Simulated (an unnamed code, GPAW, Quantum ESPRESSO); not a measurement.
# The valence band of TlCl as photoemission sees it, part 6 of 7

Wanted: projected DOS of TlCl, weighted into photoemission and X-ray emission spectra, at several levels of theory.

unnamed code, Quantum ESPRESSO 7.5 and GPAW 26.7.0; DFT, PBE, plane-wave PAW, default files, scalar-relativistic (the session's first sound run).

So far, pressure (GPa): step 2 (the base run, PBE) 1.29; step 3 (with spin–orbit coupling, PBE spin-orbit) 1.11; step 4 (with PBEsol) -1.35; step 5 (a coarser DOS mesh, PBE) 1.29; step 6 (the same cell in Quantum ESPRESSO) 0.429.

The database entry behind the starting cell differs from later determinations by our own check (0.1 to 0.3 % short, probably kX units), so it need not match the best structure at ambient conditions.

### 9. Quantum ESPRESSO: bands

Level of this step: DFT, PBE, plane waves, ultrasoft GBRV pseudopotentials, scalar-relativistic (Quantum ESPRESSO).

The bands are solved at chosen points on the fixed potential.

bands.in reads:

```
&control
  calculation = 'bands'
  prefix = 'pes'
  outdir = './tmp'
  pseudo_dir = './pp'
  verbosity = 'high'
/
&system
  ibrav = 0
  nat = 2
  ntyp = 2
  ecutwfc = 40.0
  ecutrho = 200.0
  occupations = 'smearing'
  nbnd = 18
  smearing = 'fd'
  degauss = 0.00147
/
&electrons
  conv_thr = 2e-09
  mixing_beta = 0.5
  electron_maxstep = 120
  diago_full_acc = .true.
/
ATOMIC_SPECIES
Tl 204.3800 tl_pbe_v1.2.uspp.F.UPF
Cl 35.4500 cl_pbe_v1.4.uspp.F.UPF
CELL_PARAMETERS angstrom
 3.834000000 0.000000000 0.000000000
 0.000000000 3.834000000 0.000000000
 0.000000000 0.000000000 3.834000000
ATOMIC_POSITIONS crystal
Tl 0.000000000 0.000000000 0.000000000
Cl 0.500000000 0.500000000 0.500000000
K_POINTS crystal
92
 0.00000000 0.00000000 0.00000000 1
 0.00000000 0.03333333 0.00000000 1
 0.00000000 0.06666667 0.00000000 1
 0.00000000 0.10000000 0.00000000 1
 0.00000000 0.13333333 0.00000000 1
 0.00000000 0.16666667 0.00000000 1
 ! [... 84 more points ...]
 0.50000000 0.50000000 0.03333333 1
 0.50000000 0.50000000 0.00000000 1
```

Started as:

```bash
> OMP_NUM_THREADS=1 mpirun -n 4 pw.x -nk 4 -in bands.in > bands.out
```

Log:

```text
[banner, memory and clock lines left out]
Program PWSCF v.7.5 starts

          URL

     Atomic positions and unit cell read from directory:
     ./tmp/pes.save/

     Message from routine setup:
     using ibrav=0 with symmetry is DISCOURAGED, use correct ibrav instead

     G-vector sticks info

     bravais-lattice index     =            0
     lattice parameter (alat)  =       7.2452  a.u.
     unit-cell volume          =     380.3233 (a.u.)^3
     number of atoms/cell      =            2
     number of atomic types    =            2
     number of electrons       =        20.00
     number of Kohn-Sham states=           18
     kinetic-energy cutoff     =      40.0000  Ry
     charge density cutoff     =     200.0000  Ry
     Exchange-correlation=  SLA  PW   PBX  PBC
                           (   1   4   3   4   0   0   0)

     celldm(1)=   7.245210  celldm(2)=   0.000000  celldm(3)=   0.000000
     celldm(4)=   0.000000  celldm(5)=   0.000000  celldm(6)=   0.000000

     crystal axes: (cart. coord. in units of alat)
               a(1) = (   1.000000   0.000000   0.000000 )
               a(2) = (   0.000000   1.000000   0.000000 )
               a(3) = (   0.000000   0.000000   1.000000 )

     reciprocal axes: (cart. coord. in units 2 pi/alat)
               b(1) = (  1.000000  0.000000  0.000000 )
               b(2) = (  0.000000  1.000000  0.000000 )
               b(3) = (  0.000000  0.000000  1.000000 )

     PseudoPot. # 1 for Tl read from file:
     ./pp/tl_pbe_v1.2.uspp.F.UPF
     Pseudo is Ultrasoft + core correction, Zval = 13.0
     Generated by new atomic code, or converted to UPF format
     Using radial grid of  899 points,  6 beta functions with:
                l(1) =   0
                l(2) =   0
                l(3) =   1
                l(4) =   1
                l(5) =   2
                l(6) =   2
     Q(r) pseudized with  6 coefficients,  rinner =    1.100   1.100   1.100
                                                       1.100   1.100

     PseudoPot. # 2 for Cl read from file:
     ./pp/cl_pbe_v1.4.uspp.F.UPF
     Pseudo is Ultrasoft + core correction, Zval =  7.0
     Generated by new atomic code, or converted to UPF format
     Using radial grid of  909 points,  6 beta functions with:
                l(1) =   0
                l(2) =   0
                l(3) =   1
                l(4) =   1
                l(5) =   2
                l(6) =   2
     Q(r) pseudized with  8 coefficients,  rinner =    1.300   1.300   1.300
                                                       1.300   1.300

     atomic species   valence    mass     pseudopotential
     Tl               13.00   204.38000     Tl( 1.00)
     Cl                7.00    35.45000     Cl( 1.00)

     48 Sym. Ops., with inversion, found

                                    s                        frac. trans.

      isym =  1     identity

 cryst.   s( 1) = (     1          0          0      )
                  (     0          1          0      )
                  (     0          0          1      )

 cart.    s( 1) = (  1.0000000  0.0000000  0.0000000 )
                  (  0.0000000  1.0000000  0.0000000 )
                  (  0.0000000  0.0000000  1.0000000 )

      isym =  2     180 deg rotation - cart. axis [0,0,1]

 cryst.   s( 2) = (    -1          0          0      )
                  (     0         -1          0      )
                  (     0          0          1      )

 cart.    s( 2) = ( -1.0000000  0.0000000  0.0000000 )
                  (  0.0000000 -1.0000000  0.0000000 )
                  (  0.0000000  0.0000000  1.0000000 )

      isym =  3     180 deg rotation - cart. axis [0,1,0]

 cryst.   s( 3) = (    -1          0          0      )
                  (     0          1          0      )
                  (     0          0         -1      )

 cart.    s( 3) = ( -1.0000000  0.0000000  0.0000000 )
                  (  0.0000000  1.0000000  0.0000000 )
                  (  0.0000000  0.0000000 -1.0000000 )

      isym =  4     180 deg rotation - cart. axis [1,0,0]

 cryst.   s( 4) = (     1          0          0      )
                  (     0         -1          0      )
                  (     0          0         -1      )

 cart.    s( 4) = (  1.0000000  0.0000000  0.0000000 )
                  (  0.0000000 -1.0000000  0.0000000 )
                  (  0.0000000  0.0000000 -1.0000000 )

      isym =  5     180 deg rotation - cart. axis [1,1,0]

 cryst.   s( 5) = (     0          1          0      )
[...]
cart.    s( 5) = (  0.0000000  1.0000000  0.0000000 )
[...]
isym =  6     180 deg rotation - cart. axis [1,-1,0]

 cryst.   s( 6) = (     0         -1          0      )
[...]
cart.    s( 6) = (  0.0000000 -1.0000000  0.0000000 )
[...]
isym =  7      90 deg rotation - cart. axis [0,0,-1]

 cryst.   s( 7) = (     0         -1          0      )
[...]
cart.    s( 7) = (  0.0000000  1.0000000  0.0000000 )
[...]
isym =  8      90 deg rotation - cart. axis [0,0,1]

 cryst.   s( 8) = (     0          1          0      )
[...]
cart.    s( 8) = (  0.0000000 -1.0000000  0.0000000 )
[...]
isym =  9     180 deg rotation - cart. axis [1,0,1]

 cryst.   s( 9) = (     0          0          1      )
[...]
cart.    s( 9) = (  0.0000000  0.0000000  1.0000000 )
[...]
isym = 10     180 deg rotation - cart. axis [-1,0,1]

 cryst.   s(10) = (     0          0         -1      )
[...]
cart.    s(10) = (  0.0000000  0.0000000 -1.0000000 )
[...]
isym = 11      90 deg rotation - cart. axis [0,1,0]

 cryst.   s(11) = (     0          0         -1      )
[...]
cart.    s(11) = (  0.0000000  0.0000000  1.0000000 )
[...]
isym = 12      90 deg rotation - cart. axis [0,-1,0]

 cryst.   s(12) = (     0          0          1      )
[...]
cart.    s(12) = (  0.0000000  0.0000000 -1.0000000 )
[...]
isym = 13     180 deg rotation - cart. axis [0,1,1]

 cryst.   s(13) = (    -1          0          0      )
[...]
cart.    s(13) = ( -1.0000000  0.0000000  0.0000000 )
[...]
isym = 14     180 deg rotation - cart. axis [0,1,-1]

 cryst.   s(14) = (    -1          0          0      )
[...]
cart.    s(14) = ( -1.0000000  0.0000000  0.0000000 )
[...]
isym = 15      90 deg rotation - cart. axis [-1,0,0]

 cryst.   s(15) = (     1          0          0      )
[...]
k(    8) = (   0.0000000   0.2333333   0.0000000), wk =   0.0217391
        k(    9) = (   0.0000000   0.2666667   0.0000000), wk =   0.0217391
        k(   10) = (   0.0000000   0.3000000   0.0000000), wk =   0.0217391
        k(   11) = (   0.0000000   0.3333333   0.0000000), wk =   0.0217391
        k(   12) = (   0.0000000   0.3666667   0.0000000), wk =   0.0217391
        k(   13) = (   0.0000000   0.4000000   0.0000000), wk =   0.0217391
        k(   14) = (   0.0000000   0.4333333   0.0000000), wk =   0.0217391
        k(   15) = (   0.0000000   0.4666667   0.0000000), wk =   0.0217391
        k(   16) = (   0.0000000   0.5000000   0.0000000), wk =   0.0217391
[...]
cryst. coord.
[...]
k(   85) = (   0.5000000   0.5000000   0.2333333), wk =   0.0217391
        k(   86) = (   0.5000000   0.5000000   0.2000000), wk =   0.0217391
        k(   87) = (   0.5000000   0.5000000   0.1666667), wk =   0.0217391
        k(   88) = (   0.5000000   0.5000000   0.1333333), wk =   0.0217391
        k(   89) = (   0.5000000   0.5000000   0.1000000), wk =   0.0217391
        k(   90) = (   0.5000000   0.5000000   0.0666667), wk =   0.0217391
        k(   91) = (   0.5000000   0.5000000   0.0333333), wk =   0.0217391
        k(   92) = (   0.5000000   0.5000000   0.0000000), wk =   0.0217391

     Dense  grid:    18037 G-vectors     FFT dimensions: (  36,  36,  36)

     Smooth grid:    13037 G-vectors     FFT dimensions: (  30,  30,  30)

     Check: negative core charge=   -0.000007

     The potential is recalculated from file :
     ./tmp/pes.save/charge-density

     negative rho (up, down):  6.769E-02 0.000E+00
     Starting wfcs are   13 randomized atomic wfcs +    5 random wfcs

     Band Structure Calculation
     Davidson diagonalization with overlap

     Computing kpt #:     1  of    23 on this pool

     Computing kpt #:     2  of    23 on this pool

     Computing kpt #:     3  of    23 on this pool

     Computing kpt #:     4  of    23 on this pool

     Computing kpt #:     5  of    23 on this pool

     Computing kpt #:     6  of    23 on this pool

     Computing kpt #:     7  of    23 on this pool

     Computing kpt #:     8  of    23 on this pool

     Computing kpt #:     9  of    23 on this pool

     Computing kpt #:    10  of    23 on this pool

     Computing kpt #:    11  of    23 on this pool

     Computing kpt #:    12  of    23 on this pool

     Computing kpt #:    13  of    23 on this pool

     Computing kpt #:    14  of    23 on this pool

     Computing kpt #:    15  of    23 on this pool

     Computing kpt #:    16  of    23 on this pool

     Computing kpt #:    17  of    23 on this pool

     Computing kpt #:    18  of    23 on this pool

     Computing kpt #:    19  of    23 on this pool

     Computing kpt #:    20  of    23 on this pool

     Computing kpt #:    21  of    23 on this pool

     Computing kpt #:    22  of    23 on this pool

     Computing kpt #:    23  of    23 on this pool

     ethr =  1.00E-11,  avg # of iterations = 75.5

     End of band structure calculation

          k = 0.0000 0.0000 0.0000 (  1647 PWs)   bands (ev):

    -8.3995  -4.5563  -4.5563  -4.3115  -4.3115  -4.3115   0.8199   3.8545
     3.8545   3.8545  13.1969  13.1969  13.1983  13.1983  13.1983  17.9022
    19.3047  19.3047

          k = 0.0000 0.0333 0.0000 (  1627 PWs)   bands (ev):

    -8.3969  -4.5559  -4.5540  -4.3119  -4.3119  -4.3113   0.8092   3.8589
     3.8589   3.8636  12.8312  13.1844  13.1844  13.2036  13.5274  17.9724
    19.2925  19.2925

          k = 0.0000 0.0667 0.0000 (  1631 PWs)   bands (ev):

    -8.3893  -4.5553  -4.5487  -4.3146  -4.3146  -4.3111   0.7775   3.8719
     3.8719   3.8909  12.4233  13.1430  13.1430  13.2237  13.8353  18.1706
    19.2620  19.2620

          k = 0.0000 0.1000 0.0000 (  1631 PWs)   bands (ev):

    -8.3769  -4.5545  -4.5394  -4.3192  -4.3192  -4.3104   0.7268   3.8931
     3.8931   3.9364  11.9793  13.0761  13.0761  13.2568  14.1411  18.4652
    19.2289  19.2289

          k = 0.0000 0.1333 0.0000 (  1631 PWs)   bands (ev):

    -8.3601  -4.5535  -4.5271  -4.3249  -4.3249  -4.3098   0.6600   3.9216
     3.9216   3.9999  11.5098  12.9865  12.9865  13.3028  14.4619  18.8172
    19.2091  19.2091

          k = 0.0000 0.1667 0.0000 (  1631 PWs)   bands (ev):

    -8.3397  -4.5523  -4.5121  -4.3318  -4.3318  -4.3095   0.5806   3.9566
     3.9566   4.0813  11.0262  12.8783  12.8783  13.3611  14.8097  19.1893
    19.2149  19.2149

          k = 0.0000 0.2000 0.0000 (  1631 PWs)   bands (ev):

    -8.3164  -4.5509  -4.4957  -4.3396  -4.3396  -4.3087   0.4927   3.9965
     3.9965   4.1805  10.5392  12.7565  12.7565  13.4308  15.1905  19.1823
    19.2540  19.2540

          k = 0.0000 0.2333 0.0000 (  1631 PWs)   bands (ev):

    -8.2911  -4.5498  -4.4781  -4.3477  -4.3477  -4.3082   0.4007   4.0400
     4.0400   4.2970  10.0576  12.6264  12.6264  13.5108  15.6061  18.7764
    19.2871  19.3302

          k = 0.0000 0.2667 0.0000 (  1639 PWs)   bands (ev):

[...]
19.2829  19.4445

          k = 0.0000 0.3000 0.0000 (  1642 PWs)   bands (ev):

[...]
19.2787  19.5962

          k = 0.0000 0.3333 0.0000 (  1630 PWs)   bands (ev):

[...]
19.2747  19.7840

          k = 0.0000 0.3667 0.0000 (  1626 PWs)   bands (ev):

[...]
19.2712  20.0056

          k = 0.0000 0.4000 0.0000 (  1630 PWs)   bands (ev):

[...]
19.2682  20.2581

          k = 0.0000 0.4333 0.0000 (  1630 PWs)   bands (ev):

[...]
19.2660  20.5379

          k = 0.0000 0.4667 0.0000 (  1630 PWs)   bands (ev):

[...]
k = 0.0000 0.5000 0.0000 (  1622 PWs)   bands (ev):

[...]
19.8102  20.6857

          k = 0.1667 0.5000 0.1667 (  1622 PWs)   bands (ev):

[...]
19.1233  20.5010

          k = 0.1333 0.5000 0.1333 (  1618 PWs)   bands (ev):

[...]
18.4641  20.3564

          k = 0.1000 0.5000 0.1000 (  1626 PWs)   bands (ev):

[...]
18.4873  20.2679

          k = 0.0667 0.5000 0.0667 (  1626 PWs)   bands (ev):

[...]
4.2383   5.2345   7.7421  11.6028  12.0947  14.2614  17.3813  18.5983
    18.9412  20.2691

          k = 0.0333 0.5000 0.0333 (  1638 PWs)   bands (ev):

    -8.1459  -4.5390  -4.3931  -4.3896  -4.3873  -4.3055  -0.0455   4.2351
     4.2749   5.3415   7.5372  11.8466  11.9785  14.1521  17.0519  19.0980
    19.2088  20.3658

          k = 0.0000 0.5000 0.0000 (  1622 PWs)   bands (ev):

    -8.1482  -4.5416  -4.3919  -4.3919  -4.3891  -4.3036  -0.0657   4.2874
     4.2874   5.3791   7.4624  11.9358  11.9358  14.1152  16.9341  19.2642
    19.2900  20.3991

          k = 0.5000 0.5000 0.5000 (  1640 PWs)   bands (ev):

    -7.8479  -4.4934  -4.4934  -4.4934  -4.2414  -4.2414   3.2156   3.3676
     3.3676   3.3676   7.9200   7.9200   7.9200  18.2358  18.2358  18.2358
    21.8511  21.8511

          k = 0.5000 0.5000 0.4667 (  1640 PWs)   bands (ev):

    -7.8501  -4.4921  -4.4921  -4.4915  -4.2438  -4.2414   3.1942   3.3538
[... further rows ...]
```

This step gave:

```
gap on the path              : 2.083 eV
least direct gap on the path : 2.083 eV
```

Electronic bands along the path, in eV, zero at the valence-band maximum; v1 is the highest filled band, c1 the lowest empty one:

```csv
point,v4,v3,v2,v1,c1,c2,c3
Γ,-4.56,-1.52,-1.52,-1.52,7.82,7.82,7.82
0.47 of the way,-4.98,-1.34,-1.34,-1.08,4.68,7.25,7.25
X,-5.45,-1.09,-1.09,0.00,2.08,6.56,6.56
0.53 of the way,-4.79,-2.30,-1.14,-1.07,3.62,5.38,7.36
M,-3.37,-2.98,-2.98,-1.05,4.89,4.89,8.42
0.47 of the way,-4.86,-2.36,-1.17,-0.51,4.01,5.52,7.29
Γ,-4.56,-1.52,-1.52,-1.52,7.82,7.82,7.82
0.47 of the way,-4.69,-1.94,-1.94,-0.52,5.07,5.07,5.31
R,-2.16,-2.01,-2.01,-2.01,2.54,2.54,2.54
0.53 of the way,-4.45,-2.15,-1.55,-1.17,3.71,4.23,6.55
X,-5.45,-1.09,-1.09,0.00,2.08,6.56,6.56
jump to R,-2.16,-2.01,-2.01,-2.01,2.54,2.54,2.54
0.47 of the way,-2.83,-2.51,-2.51,-1.62,3.56,3.56,4.57
M,-3.37,-2.98,-2.98,-1.05,4.89,4.89,8.42
```

The electronic bands as a text plot (rows in eV, shown from -8.0 to 8.1 only):

```
    7.7 |+++         +    ++   +++++
    7.1 |   +++   +++       +++  + +                 +++       +
    6.4 | +    ++++           +++   ++              +   ++    +
    5.7 |  +       +        ++ +     +++           +  ++
    5.1 |           ++++++++  +        ++++       +          +  +
    4.4 |   +        ++  ++  +           + +        ++      + ++
    3.7 |    +      +      ++             + +    +++++       +
    3.1 |     +    +                       ++++ +++   +   +++
    2.4 |      ++++                           +++      ++++
    1.7 |
    1.0 |
    0.4 |
   -0.3 |     *****         **        ***             ****
   -1.0 |  **********************   **   *          ******     **
   -1.6 |****     ** *    *   *********** ****   *******   ****
   -2.3 |           ***  *  **           *************    ****
   -3.0 |             ******                *    *          *****
   -3.6 |              ***                **      **            *
   -4.3 |*           **   **     ***     *          *
   -5.0 | *****   ***       *****   *****            ***
   -5.7 |      ***                                      **
   -6.3 |
   -7.0 |
   -7.7 |
         Γ      X      M          Γ            R        X|R     M
```

On this path the gap is direct, 2.08 eV, with the valence top at X and the conduction bottom at X.

[end of part 6 of 7]

[Logs are printed without paths, hosts, clocks, repeated set-up lines and the standing remarks that a program may print on its own settings, such as how far it seeks lower states.]

[Hosts, paths, dates, database ids (printed as entryN), source tags and the programs' standing remarks are cut or masked in the printed files.]

[Maps of the electrostatic potential energy from the unnamed code leave out the sawtooth potential of an applied field or a dipole correction, so their vacuum need not be flat; work functions include it.]

[Peak lists hold at most the 14 tallest peaks of each spectrum; further lines can be left out.]
